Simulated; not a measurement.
# MgS (Fm-3m): V_S, q = 0, part 2 of 2

Wanted: the geometry of V_S at charge 0 in MgS (Fm-3m), and the states that it brings. We take a cell of 54 host atoms with 1 S taken out.

Plane-wave PAW DFT, PBEsol; relaxation and single points of a defect supercell.

So far: The structure; Relaxation, PBEsol.

## 3. Levels and charges at this geometry

Level of this step: plane-wave PAW DFT, PBEsol; single point of a neutral defect supercell on the structure relaxed with PBEsol.

The relaxed structure is kept and the sampling changed to a 2×2×2 shifted mesh. This run also reports how far each state near the gap is spread.

The sampling is now a 2×2×2 shifted mesh.

The input, q0.point/input.yaml:

```yaml
crystal:
  checkpoint: "../q0.relax.run"
  host: checkpoint
basis:
  ecutwfc: 420
  xc_grid: 2
hamiltonian:
  xc: pbesol
kpoints:
  mp_grid: { grid: [2, 2, 2], shift: [0.5, 0.5, 0.5] }
scf:
  occupations: { method: fermi_dirac, width: 0.01 }
  max_iter: 100
output:
  forces: true
  eigenvalues: true
  charged_corrections:
    epsilon: 5.53
    static_epsilon: 14.81
    defect_position: [0.5, 0.5, 0.5]
  eigenstates: { localisation: true }
  populations: true
  band_densities: [{ bands: [v1, v1] }, { bands: [c1, c1] }]
  write_density: true
  write_potential: true
  volumetric_format: npy
checkpoint:
  read: "../q0.relax.run"
  write: "../q0.point.run"
  compress: false
  write_wavefunctions: false
  write_every: 100000
```

The run is started by

```sh
> dft run input.yaml --threads 4 --pin off --max-ram 7536MiB --backend cpu --events-out ev --progress --plain --runs-dir out
```

Numbers of over 12 decimals in the logs are rounded to 6 here.

The log of the run:

```text
[...]
crystal.checkpoint: the structure is that of <dir>, a `relax` run, at its step 4: its result, under pbesol at a charge of 0 e; 53 atoms read, 0 with a starting moment; crystal.structure_sha256 for this input is
[...]
Crystal: 53 atoms, lattice volume = 939.229 Å³
Basis set: ecut = 420 eV, 18197 PW (Γ), exchange–correlation on 150×150×150 points (8 copies of the dense FFT grid, shifted against one another)
Bands: 266, of which v1, the nominal top of the filled ones, is band 213 counted from 1 (212 counted from 0)
Symmetry: 1 space group operations
[...]
k-points: 4 of 8 (time reversal used)
[...]
SCF iter   6: F=-74708.673244 eV  HF=-74708.673244 eV  |F-HF|=6.42e-9  |Δ(HF+E_count)|=   3.57e-7  Δρ=2.44e-6  dr2=5.03e-8  ethr=2.35e-11  ⟨swp⟩=19.0  Hψ=9212  notcnv=0
SCF 1 converged in 6 iterations: F = -74708.673244 eV  dr2 = 5.03e-8
[...]
SCF converged after 6 iterations
Free energy (F): -74708.673244 eV
[...]
Internal energy: -74708.673244 eV  (E = F + TS)
E sigma→0 (E₀):  -74708.673244 eV
Fermi energy:    8.595237 eV
[...]
--- Forces (eV/Å), atoms counted from 1 ---
  atom   1  Mg    -0.00162317     0.00099998    -0.00248785
  atom   2  S      0.00654948     0.00995009     0.00908912
  [... 25 atoms left out ...]
  atom  28  Mg    -0.00314615     0.00276326     0.02847697
  [... 2 atoms left out ...]
  atom  31  S     -0.00466805    -0.01097091     0.00381681
  atom  32  Mg    -0.00127462     0.04486475     0.00297195
  atom  33  S     -0.01418091    -0.01078458    -0.01620198
  atom  34  Mg    -0.04437836     0.00680226     0.01140793
  [... 8 atoms left out ...]
  atom  43  S     -0.00193813    -0.00222978     0.01255705
  atom  44  Mg     0.03336810    -0.00199167    -0.00422218
  atom  45  S      0.00355972    -0.01326741    -0.00748850
  atom  46  Mg    -0.00069417    -0.03583150    -0.00462430
  [... 3 atoms left out ...]
  atom  50  Mg     0.00987518    -0.00689257    -0.04094581
  [... 3 atoms left out ...]
  max |Σ_I F_I| component: 2.14e-6 eV/Å
--- Band table (eV) ---
[...]
[... further k-points left out ...]
--- Löwdin populations: 53 sites ---
  site symbol       q [e]
     0     Mg      8.5656
     1      S      7.2834
  [... 25 atoms left out ...]
    27     Mg      8.6884
  [... 2 atoms left out ...]
    30      S      7.2816
    31     Mg      8.6836
    32      S      7.2810
    33     Mg      8.6832
  [... 8 atoms left out ...]
    42      S      7.2818
    43     Mg      8.6864
    44      S      7.2812
    45     Mg      8.6854
  [... 3 atoms left out ...]
    49     Mg      8.6840
  [... 3 atoms left out ...]
  spilling = 0.010893 (of n_electrons = 426.000000)
--- Band densities, each state counted as filled ---
  window                                       electrons  max residual (eV)  cut levels
  bands: [v1, v1]                               2.000000             2.9e-9           0
  bands: [c1, c1]                               2.000000             9.5e-5           0
```

Run time: 65 s. Hardware: 4 threads of Arm Neoverse V2, shared host; peak memory 4.3 GiB; 4 min of CPU time.

Under PBEsol at a 2×2×2 shifted mesh the largest force component on this structure is 0.04 eV/Å.

States next to the filling edge at the first k-point, on the run's own zero (eigenstates.tsv). The participation number counts the atoms that a state is spread over, of 53; bands count from 0.

| spin | band | energy (eV) | occupation | participation | largest share on | share |
| --- | --- | --- | --- | --- | --- | --- |
| both | 207 | 5.795 | 2.00 | 29.6 | S39 | 0.05 |
| both | 208 | 5.912 | 2.00 | 28.5 | S41 | 0.06 |
| both | 209 | 5.912 | 2.00 | 28.5 | S6 | 0.06 |
| both | 210 | 6.178 | 2.00 | 28.4 | S41 | 0.05 |
| both | 211 | 6.178 | 2.00 | 28.4 | S6 | 0.05 |
| both | 212 | 7.500 | 2.00 | 13.7 | Mg28 | 0.11 |
| both | 213 | 9.779 | 0.00 | 33.5 | Mg1 | 0.06 |
| both | 214 | 9.896 | 0.00 | 37.9 | Mg42 | 0.05 |
| both | 215 | 9.896 | 0.00 | 38.0 | Mg11 | 0.05 |
| both | 216 | 10.039 | 0.00 | 34.7 | Mg27 | 0.06 |
| both | 217 | 10.202 | 0.00 | 37.8 | Mg38 | 0.06 |

Under PBEsol at the first k-point of a 2×2×2 shifted mesh, the highest filled state is spread over 14 of 53 atoms, and the lowest empty one, 2.28 eV above it, is spread over 33 of 53 atoms.

Valence electrons by atom (Löwdin), nearest atoms first, with the excess over far atoms of the same element, which can also hold differences between inequivalent host sites (the log counts sites from 0):

| atom | distance from the centre (Å) | electrons | excess |
| --- | --- | --- | --- |
| Mg28 | 2.52 | 8.688 | 0.127 |
| Mg46 | 2.52 | 8.685 | 0.124 |
| Mg50 | 2.52 | 8.684 | 0.122 |
| Mg44 | 2.52 | 8.686 | 0.125 |
| Mg34 | 2.53 | 8.683 | 0.121 |
| Mg32 | 2.53 | 8.684 | 0.122 |
| S31 | 3.65 | 7.282 | -0.005 |
| S33 | 3.65 | 7.281 | -0.006 |

Smooth density of the highest filled band in the ac plane at fractional y = 0.500, through the centre, with atoms of S within 0.45 Å of it.

Ten steps, logarithmic in the rise over the least value, from '0' (0.000 Å⁻³) to '9' (0.064 Å⁻³), each cell a mean:
```
4454310000012455443210000001233
4566520011001466543210000000112
3467742221122357753210001110001
1245514532123544543100001001000
0001356642012466542100001101100
0001356641122235654210000100000
0011233323455543333221100000000
0011211135677776542111110000000
1001220246788988875311221011111
3322342146889999987631343133333
4555355336889999998763355355544
4567546535789999999875356447654
4456635643678999999986435636665
3344433542367899999987523543444
2222211232136789999987531232112
0111000122113567888876530122100
0000000011121234667665321222100
0000000000123454334442245532100
0001011000012466642111356652100
0001001100001334554211356523210
1000100000012466543322234257642
2100011000012467752111111257764
3221000000012345653100000035654
4332100000012344443200000012444
```
Columns run along a (11.0 Å), rows up along c (11.0 Å). Atoms in or near the plane, at fractional coordinates: S at (0.17, 0.17), S at (0.17, 0.50), S at (0.17, 0.83), S at (0.50, 0.17), S at (0.50, 0.83), S at (0.83, 0.17), S at (0.83, 0.50), S at (0.83, 0.83).

Smooth density of the lowest empty band in the ac plane at fractional y = 0.500, through the centre, with atoms of S within 0.45 Å of it.

Ten steps, logarithmic in the rise over the least value, from '_' (0.36 × 1e-3 Å⁻³) to '@' (6.58 × 1e-3 Å⁻³), each cell a mean:
```
++++++++++==--==++++++++****############****++++==::--++++++++
++++++++++==----====++++++**##########****++++****++====++++++
++++++++****++--..::--++##%%####%%##**++++====**######++====++
====++**++++##**--__..--**@@@@####**++==----::++******##++----
------++**##%%%%**====--==##@@@@%%%%**----==--==**##**##**==--
====--::==##%%##**==++**++++**%%%%%%**++==++++++++++**##**++==
++++==::__--++++--::++**####**++++**++++++++++++==--::==++++++
++++++--..::==++++==++**##%%%%######****++++++++==----==++****
**++++++==::==++********####%%%%@@%%%%##**++++====--==++******
******##%%##++++**##########%%%%@@@@@@%%##**++****++==****####
##****##@@@@%%**++##%%%%%%######%%@@@@@@%%**++%%%%##**########
##########%%@@%%==**%%%%%%%%######%%@@@@%%##==##@@%%**%%######
############%%@@**++##@@@@@@%%######%%%%%%##++++@@@@%%########
######******##%%**++##%%@@@@@@%%%%######%%%%##++**%%@@%%******
**##****++--==++++++**%%%%@@@@@@%%%%##########**====******++**
******++==----==++++++**##%%%%%%%%%%##****++****++--..--==++++
++**++++--::==++++++++++++******########++----==++--__..==++++
++++****++--==++++++++==++####**++++******==--++****==__--==++
--==**####****++========++##@@@@@@##==++++++++##%%%%##==----==
--::++####****++--------==**##%%@@@@##==::::==**%%##****++====
======++######**==--====++**######@@%%++::____--****++****++++
++++++==++**####**++++******##########**====--::--++**++++++++
++**++++----==++++++****##########****++++++++==--==++++++++++
++++++++==----==++++****############******++++====--==++++++++
```
Columns run along a (11.0 Å), rows up along c (11.0 Å). Atoms in or near the plane, at fractional coordinates: S at (0.17, 0.17), S at (0.17, 0.50), S at (0.17, 0.83), S at (0.50, 0.17), S at (0.50, 0.83), S at (0.83, 0.17), S at (0.83, 0.50), S at (0.83, 0.83).

Electrostatic potential energy in the ac plane at fractional y = 0.500, through the centre, with atoms of S within 0.45 Å of it. With pseudopotentials it is smooth inside the atoms' cores, unlike the true potential.

Values in eV, 13 rows by 16 columns, each cell a mean:
```
  9   6   6   9   9   9   8   5   8   9   9   9   5   7   9   9
  9  -9 -25 -10   8  10   1 -25 -17   6  10   6 -20 -22  -1   9
 10   3 -20 -26   2  10   7 -15 -26  -8   9   9  -5 -24 -19   7
  9   9   7   2   7   9   9   8   3   5   9   9   9   5   3   9
 10   9   9  10   9  10  10  10  10   9   9   9   8   9   9   9
  9  -6 -16   0   9   9  11  11  11  10   9   6 -14 -12   6   9
 10  -3 -25 -25   3  10  11  11  11  11  10   8 -14 -25 -17   8
  9   9   0  -9   4   9   9  10  11  11  10   9   7  -5  -6   8
 10   9  10   9   9  10   9   9  10   9  10   9   9  10   9  10
  9   0  -4   7   9   9   5  -6   3   9   9   7  -4  -1   9   9
  9  -9 -26 -19   6  10   2 -26 -24   0  10   7 -20 -25  -9   9
  9   7 -11 -20   2   9   9  -4 -20  -6   9   9   3 -16 -14   7
  9   9   9   8   9  10   9  10   8   8  10   9   9   9   8   9
```
Columns run along a (11.0 Å; values clipped at the 3rd and 97th percentile), rows up along c (11.0 Å). Atoms in or near the plane, at fractional coordinates: S at (0.17, 0.17), S at (0.17, 0.50), S at (0.17, 0.83), S at (0.50, 0.17), S at (0.50, 0.83), S at (0.83, 0.17), S at (0.83, 0.50), S at (0.83, 0.83).

From the caveats of place-levels on the PBEsol run of this state at a 2×2×2 shifted mesh, each cut to its opening words:

- charge 0: its alignment with the host at atomic sites is doubtful: the cell is too small to show whether the defect's potential has decayed: take a larger one

## 4. Outcome

- charge: 0
- total moment: none, the run has no spin polarisation
- energy gained in the first finished relaxation of this state as set up: 0.39 eV, from the randomly displaced start
- largest displacement from the ideal sites: 0.08 Å
- atoms nearest to the centre: Mg 2.52, Mg 2.52, Mg 2.52, Mg 2.52, Mg 2.53, Mg 2.53 Å
- highest filled state at the first k-point: spread over 14 of 53 atoms
- lowest empty state at the first k-point: 2.28 eV above it, spread over 33 of 53 atoms

In words: At charge 0 the cell relaxes by 0.39 eV from its start (a figure that depends in part on that start) in its first finished relaxation; after the last one (PBEsol) atoms stand up to 0.08 Å from the ideal sites; at the first k-point the highest filled state is spread over 14 of 53 atoms and the lowest empty one lies 2.28 eV above it. place-levels (PBEsol) holds charge 0 at 0 μB, and puts (+1/0) at 1.73 eV and (0/−1) at 2.82 eV (with band filling) above the valence top, with a gap of 2.73 eV. The energy fell by 0.386 eV from the randomly displaced start; against the sites as typed, Mg28 ends farthest off, by 0.08 Å, once the mean shift is taken out. Limits: PBEsol makes the gap too small and tends to spread out bound carriers.

[Logs are printed without paths, hosts, clocks, repeated set-up lines and the standing remarks that a program may print on its own settings, such as how far it seeks lower states.]

[Hosts, paths, dates, database ids (printed as entryN), source tags and the programs' standing remarks are cut or masked in the printed files.]

[A defect's name tells the site on which it was built; relaxed atoms can leave that site.]

[For some hosts the program warned that the k-mesh of the response run may be too coarse for force constants and the static dielectric constant; such warnings are not shown here.]
